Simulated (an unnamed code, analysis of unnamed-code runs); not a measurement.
# The self-interstitial Na_i (8-fold void) in Na2MoO4 (Fd-3m) at charge 0, part 2 of 2

One charge state (0) of a self-interstitial in Na2MoO4 (Fd-3m), run in a cell of 56 host atoms with 1 Na put in.

unnamed code; plane-wave PAW DFT, PBEsol; relaxation and single points of a defect supercell.

So far: The structure; Relaxation, PBEsol.

### 3. Levels and charges at this geometry

Level of this step: plane-wave PAW DFT, PBEsol; single point of a neutral defect supercell on the structure relaxed with PBEsol; PAW set soft_1 (unnamed code).

This run also reports how far each state near the gap is spread, and the spin density at the nuclei.

The input, q0_M1.point/input.yaml:

```yaml
crystal:
  checkpoint: "../q0_M1.relax_smeared.run"
  host: checkpoint
basis:
  ecutwfc: 420
  xc_grid: 2
hamiltonian:
  xc: pbesol
  pseudopotentials: { kind: paw, paw: { folder: soft_1 }, xc_functional: pbe }
kpoints:
  mp_grid: { grid: [1, 1, 1] }
magnetization:
  spin_polarized: true
  initial_magnetization: 1
  spin_locking: { lock_magnetization: hard }
scf:
  occupations: { method: fermi_dirac, width: 0.01 }
  max_iter: 100
output:
  forces: true
  eigenvalues: true
  charged_corrections:
    epsilon: 2.94
    static_epsilon: 6.43
    defect_position: [0.0, 1.0, 0.0]
  eigenstates: { localisation: true }
  populations: true
  efg: {}
  band_densities: [{ bands: [v1, v1] }, { bands: [c1, c1] }]
  write_density: true
  write_potential: true
  volumetric_format: npy
  elf: true
checkpoint:
  read: "../q0_M1.relax_smeared.run"
  write: "../q0_M1.point.run"
  compress: false
  write_wavefunctions: false
  write_every: 100000
```

Command:

```sh
$ dft run input.yaml --threads 4 --pin off --max-ram 7536MiB --backend cpu --events-out ev --progress --plain --runs-dir out
```

Numbers of over 12 decimals in the logs are rounded to 6 here.

Output:

```text
[...]
crystal.checkpoint: the structure is that of <dir>, a `relax` run, at its step 5: its result, under pbesol at a charge of 0 e; 57 atoms read, 0 with a starting moment; crystal.structure_sha256 for this input is
Mo: output.efg is read without spin–orbit coupling, which moves field gradients at and beside such atoms by some per cent and up to a factor of two; PAW files take it under magnetization.noncollinear and magnetization.spin_orbit
[...]
Crystal: 57 atoms, lattice volume = 750.087 Å³
Basis set: ecut = 420 eV, 14771 PW (Γ), exchange–correlation on 128×128×128 points (8 copies of the dense FFT grid, shifted against one another)
Bands: 286, of which v1, the nominal top of the filled ones, is band 229 counted from 1 (228 counted from 0)
Symmetry: 1 space group operations
[...]
k-points: 1
[...]
Stability of the state it starts from, as read at its close in the collinear treatment: not read negative (Ritz values of 1 − χ₀K, real part plus size of imaginary part, from 1.0 to 1.3, by its mixing steps under no symmetry); [...]
Starting moments: Σ|m| = 1 μB on 57 of 57 sites; this step starts from the density that it was given
[...]
SCF iter   1: F=—  HF=-82248.591864 eV  |F-HF|=—  |Δ(HF+E_count)|=         —  Δρ=4.45e-7 (↑4.45e-7 ↓3.03e-7)  dr2=4.97e-9  dr2_m=1.75e-10  M=1.000 μB ∫|m|=1.045 μB  β_m=0.30  ethr=3.43e-12  ⟨swp⟩=4.0  Hψ=1416  notcnv=0
[...]
SCF iter   2: F=-82248.591864 eV  HF=-82248.591864 eV  |F-HF|=9.75e-10  |Δ(HF+E_count)|=  5.09e-10  Δρ=2.80e-7 (↑2.80e-7 ↓7.09e-8)  dr2=1.22e-9  dr2_m=1.24e-10  M=1.000 μB ∫|m|=1.045 μB  ethr=1.09e-12  ⟨swp⟩=6.0  Hψ=2342  notcnv=0
SCF 1 converged in 2 iterations: F = -82248.591864 eV  dr2 = 1.22e-9
[...]
SCF converged after 2 iterations
[...]
Magnetization: 1.0000 μB (229.0000 up, 228.0000 down)
Absolute magnetization: 1.0493 μB (∫|ρ↑−ρ↓|, with the PAW one-centre terms)
[...]
Per-site moments (μB) at R_I (Å): [(0.000681498, 0.920539), (0.000680218, 0.972593), (0.000679919, 0.972475), [... 54 left out ...]
Free energy (F): -82248.591864 eV
[...]
Internal energy: -82248.575551 eV  (E = F + TS)
E sigma→0 (E₀):  -82248.583708 eV
Entropy (-TS):   -0.016313 eV (-0.286 meV/atom)
Fermi energy:    8.755066 (↑ 8.755066, ↓ 6.602483) eV
[...]
--- Forces (eV/Å), atoms counted from 1 ---
  atom   1  Na     0.00010868     0.00000650    -0.00087023
  atom   2  Na     0.00033305    -0.00031708    -0.00110290
  [... 3 atoms left out ...]
  atom   6  Na    -0.00066042     0.00133449    -0.00058748
  [... 5 atoms left out ...]
  atom  12  Na    -0.00061634     0.00017093    -0.00030631
  [... 2 atoms left out ...]
  atom  15  Na     0.00174929    -0.00044046    -0.00054942
  [... 12 atoms left out ...]
  atom  28  O      0.00348823     0.00251591     0.00413271
  [... 12 atoms left out ...]
  atom  41  O     -0.00342836    -0.00398543     0.00424621
  [... 4 atoms left out ...]
  atom  46  O     -0.00453087     0.00427150    -0.00292504
  [... 4 atoms left out ...]
  atom  51  O     -0.00132369    -0.00112326    -0.00080818
  [... 3 atoms left out ...]
  atom  55  O      0.00334184    -0.00335614    -0.00361986
  [... 1 atom left out ...]
  atom  57  Na    -0.00085822    -0.00085727    -0.00147340
  max |Σ_I F_I| component: 2.15e-5 eV/Å
--- PAW observables at the nuclei: V_zz in 10²¹ V/m², potentials from the cell's mean, atoms counted from 1 ---
  atom   1  Na V_zz =    +2.458843   η = 0.0011   by run symmetry: allowed
            electrostatic potential = -978.466601 V   contact ρ = 5895.382485 e/Å³   contact ρ_s (e/Å³): all electrons +0.003498, valence +0.004573
  [... 8 lines on atoms farther from the defect left out ...]
  atom   6  Na V_zz =    +2.453455   η = 0.0011   by run symmetry: allowed
[...]
atom  12  Na V_zz =    +2.449210   η = 0.0008   by run symmetry: allowed
[...]
atom  15  Na V_zz =    +2.454913   η = 0.0019   by run symmetry: allowed
[...]
atom  28  O  V_zz =    +2.426993   η = 0.0008   by run symmetry: allowed
[...]
atom  41  O  V_zz =    +2.418178   η = 0.0005   by run symmetry: allowed
[...]
atom  46  O  V_zz =    +2.426014   η = 0.0003   by run symmetry: allowed
[...]
atom  51  O  V_zz =    +2.408553   η = 0.0057   by run symmetry: allowed
[...]
atom  55  O  V_zz =    +2.424697   η = 0.0006   by run symmetry: allowed
[...]
atom  57  Na V_zz =    -0.015991   η = 0.6940   by run symmetry: allowed
[...]
--- Band table (eV) ---
[...]
--- Löwdin populations: 57 sites ---
  site symbol       q [e]    m [muB]
     0     Na      8.2543     0.0002
     1     Na      8.2632     0.0000
  [... 3 atoms left out ...]
     5     Na      8.2544     0.0002
  [... 5 atoms left out ...]
    11     Na      8.2544     0.0002
  [... 2 atoms left out ...]
    14     Na      8.2543     0.0002
  [... 12 atoms left out ...]
    27      O      6.7646     0.0078
  [... 12 atoms left out ...]
    40      O      6.7635     0.0077
  [... 4 atoms left out ...]
    45      O      6.7645     0.0077
  [... 4 atoms left out ...]
    50      O      6.7189     0.0067
  [... 3 atoms left out ...]
    54      O      6.7643     0.0077
  [... 1 atom left out ...]
    56     Na      8.2436     0.0001
  spilling = 0.004795 (of n_electrons = 457.000000)
--- Band densities, each state counted as filled ---
  window                                       electrons  max residual (eV)  cut levels
  bands: [v1, v1]                    1.000000 + 1.000000             9.5e-6           2
  bands: [c1, c1]                    1.000000 + 1.000000             9.5e-6           2
```

It took 24 s on 4 threads of Arm Neoverse N1, shared host; peak memory 1.4 GiB.

States next to the filling edge at the first k-point, on the run's own zero (eigenstates.tsv). The participation number counts the atoms that a state is spread over, of 57; bands count from 0.

| spin | band | energy (eV) | occupation | participation | largest share on | share |
| --- | --- | --- | --- | --- | --- | --- |
| down | 222 | 4.284 | 1.00 | 23.1 | O26 | 0.08 |
| down | 223 | 4.284 | 1.00 | 23.0 | O56 | 0.08 |
| down | 224 | 4.284 | 1.00 | 23.2 | O42 | 0.07 |
| down | 225 | 4.349 | 1.00 | 25.9 | O25 | 0.06 |
| down | 226 | 4.349 | 1.00 | 27.1 | O43 | 0.05 |
| down | 227 | 4.349 | 1.00 | 25.6 | O44 | 0.06 |
| down | 228 | 8.852 | 0.00 | 20.4 | Mo21 | 0.08 |
| down | 229 | 8.852 | 0.00 | 20.4 | Mo21 | 0.08 |
| down | 230 | 8.887 | 0.00 | 8.9 | Mo18 | 0.18 |
| down | 231 | 8.900 | 0.00 | 9.1 | Mo22 | 0.19 |
| down | 232 | 8.901 | 0.00 | 9.7 | Mo24 | 0.20 |
| up | 224 | 4.276 | 1.00 | 23.2 | O42 | 0.07 |
| up | 225 | 4.340 | 1.00 | 25.7 | O25 | 0.06 |
| up | 226 | 4.340 | 1.00 | 27.0 | O26 | 0.05 |
| up | 227 | 4.340 | 1.00 | 25.5 | O44 | 0.06 |
| up | 228 | 8.756 | 0.48 | 20.3 | Mo22 | 0.08 |
| up | 229 | 8.756 | 0.47 | 20.3 | Mo24 | 0.08 |
| up | 230 | 8.790 | 0.03 | 9.0 | Mo17 | 0.18 |
| up | 231 | 8.806 | 0.01 | 9.1 | Mo24 | 0.18 |
| up | 232 | 8.806 | 0.01 | 9.6 | Mo21 | 0.20 |
| up | 233 | 8.806 | 0.01 | 9.7 | Mo21 | 0.20 |
| up | 234 | 8.851 | 0.00 | 10.4 | Mo20 | 0.19 |

Valence electrons by atom (Löwdin), nearest atoms first, with the excess over far atoms of the same element, which can also hold differences between inequivalent host sites (the log counts sites from 0):

| atom | distance from the centre (Å) | electrons | excess |
| --- | --- | --- | --- |
| Na57 | 0.01 | 8.244 | -0.020 |
| O41 | 2.13 | 6.764 | 0.057 |
| O55 | 2.13 | 6.764 | 0.058 |
| O28 | 2.14 | 6.765 | 0.058 |
| O46 | 2.14 | 6.764 | 0.058 |
| Na15 | 2.34 | 8.254 | -0.009 |
| Na1 | 2.34 | 8.254 | -0.009 |
| Na6 | 2.35 | 8.254 | -0.009 |

The largest moments in the atoms' spheres: Mo24 0.06, Mo23 0.06, Mo22 0.06, Mo21 0.06, Mo18 0.05, Mo19 0.05 μB.

Contact couplings A = (2/3) μ0 ge μB gN μN ρs / (2S h), for each element's most abundant magnetic isotope:

| atom | isotope | distance from the centre (Å) | contact spin density (e/Å³) | A (MHz) |
| --- | --- | --- | --- | --- |
| Mo24 | 95Mo | 3.93 | -0.251 | 10.9 |
| Mo23 | 95Mo | 3.92 | -0.251 | 10.9 |
| Mo22 | 95Mo | 3.93 | -0.251 | 10.9 |
| Mo21 | 95Mo | 3.92 | -0.248 | 10.7 |
| Mo18 | 95Mo | 4.53 | -0.222 | 9.6 |
| Mo19 | 95Mo | 4.54 | -0.222 | 9.6 |
| Mo17 | 95Mo | 4.54 | -0.222 | 9.6 |
| Mo20 | 95Mo | 7.86 | -0.152 | 6.6 |
| Na12 | 23Na | 2.35 | 0.00354 | 0.6 |
| Na6 | 23Na | 2.35 | 0.00351 | 0.6 |

Spin density in the ac plane at fractional y = 0.000, through the centre, with atoms of Mo and Na within 0.45 Å of it.

Ten even steps from '0' (0.000 e/Å³) to '9' (0.054 e/Å³), each cell a mean:
```
0000000001556563000000000
0000000000027510000000000
0000000000002100000000000
0000000000000000000000000
0000000000000000000000000
0000000000000000000000000
0000000000000000000000000
0000000000000000000000000
1000000000000000000000001
7200000000000000000000014
9310000000000000000000126
6751000000000000000000376
6431000000000000000000245
9300000000000000000000016
3100000000000000000000002
0000000000000000000000000
0000000000000000000000000
0000000000000000000000000
0000000000000000000000000
0000000000000000000000000
0000000000001000000000000
0000000000015300000000000
0000000000237531000000000
0000000002796694000000000
```
Columns run along a (9.1 Å), rows up along c (9.1 Å). Atoms in or near the plane, at fractional coordinates: Mo at (0.00, 0.50), Mo at (0.50, 0.00), Na at (0.00, 0.00).

ELF in the ac plane at fractional y = 0.000, through the centre, with atoms of Mo and Na within 0.45 Å of it. It is the smooth field of the valence electrons, not physical close to the nuclei.

Ten even steps from '0' (0.01) to '9' (0.71), each cell a mean:
```
6720000012598983210000057
6301100144358743530011015
0013210157522236730012200
0022200036531246520012210
0011100012210122200001100
0000000000000000000000000
0010000000000000000000110
1244200010000000000013531
1257510010000000000036742
5336510000000000000036534
9842210000000000000023369
6961100000000000000001388
8952200000000000000012279
8634410000000000000024347
2257610000000000000036632
1356410000000000110025641
0122100000000000000001221
0000000000000000000000000
0000000001100011000000000
0011100024421134310012210
0012200157631247630012210
2101100156435434630012102
7610000123489962320000037
4730000011696893100000066
```
Columns run along a (9.1 Å), rows up along c (9.1 Å). Atoms in or near the plane, at fractional coordinates: Mo at (0.00, 0.50), Mo at (0.50, 0.00), Na at (0.00, 0.00).

Electrostatic potential energy in the ac plane at fractional y = 0.000, through the centre, with atoms of Mo and Na within 0.45 Å of it. With pseudopotentials it is smooth inside the atoms' cores, unlike the true potential.

Ten even steps from '0' (-54 eV) to '9' (11 eV), each cell a mean:
```
0389999998500027999999860
5789999999742258999999986
8999999999887789999999999
9999999999999999999999999
9999999999999999999999999
9999999999999999999999999
9999999999999999999999999
9999999999999999999999999
8899999999999999999999998
4689999999999999999999875
0168999999999999999999740
0048999999999999999999610
0048999999999999999999720
2479999999999999999999862
7889999999999999999999987
9999999999999999999999999
9999999999999999999999999
9999999999999999999999999
9999999999999999999999999
9999999999999999999999999
9999999999998899999999999
8899999999864578999999988
2589999998610037999999973
0179999998400016999999850
```
Columns run along a (9.1 Å; values clipped at the 3rd and 97th percentile), rows up along c (9.1 Å). Atoms in or near the plane, at fractional coordinates: Mo at (0.00, 0.50), Mo at (0.50, 0.00), Na at (0.00, 0.00).

From the caveats of place-levels on the PBEsol run of this state at the zone centre alone, each cut to its opening words:

- charge 0 (1 μB): its only k-point is the zone centre, where a defect's energies can be off by tenths of an eV or more
- charge 0 (1 μB): flagged: stability check not made

### 4. Results

```json
{"charge": "0", "total moment": "1.00 μB, locked in the input", "energy gained in the first finished relaxation of this state as set up": "3.07 eV, from the start as set up", "largest displacement from the places given at the start": "0.38 Å", "neighbours of Na57": "O 2.13, O 2.13, O 2.13, O 2.13, Na 2.34, Na 2.34, Na 2.34, Na 2.34 Å", "states at the filling edge": "filled in part"}
```

At charge 0 the cell relaxes by 3.07 eV from its start (a figure that depends in part on that start) in its first finished relaxation; after the last one (PBEsol) atoms stand up to 0.38 Å from the places given at the start. place-levels (PBEsol) holds charge 0 at 1 μB, and puts (0/−1) at 4.46 eV (with band filling) above the valence top, with a gap of 4.45 eV. The energy fell by 3.067 eV from the randomly displaced start; against the sites as typed, Na1 ends farthest off, by 0.38 Å, once the mean shift is taken out. Under PBEsol at the zone centre alone, some levels at the filling edge are filled in part, under a smearing of 0.01 eV. Under PBEsol the spin or a carrier reads as spread out; as far as it is, those hyperfine couplings shrink as the cell grows and aren't those of a centre alone. Limits: sampling at the zone centre alone can move energies of charged and open-shell states by tenths of an eV or more in cells of this size; PBEsol makes the gap too small and tends to spread out bound carriers.

[Logs are printed without paths, hosts, clocks, repeated set-up lines and the standing remarks that a program may print on its own settings, such as how far it seeks lower states.]

[Hosts, paths, dates, database ids (printed as entryN), source tags and the programs' standing remarks are cut or masked in the printed files.]

[A defect's name tells the site on which it was built; relaxed atoms can leave that site.]

[For some hosts the program warned that the k-mesh of the response run may be too coarse for force constants and the static dielectric constant; such warnings are not shown here.]
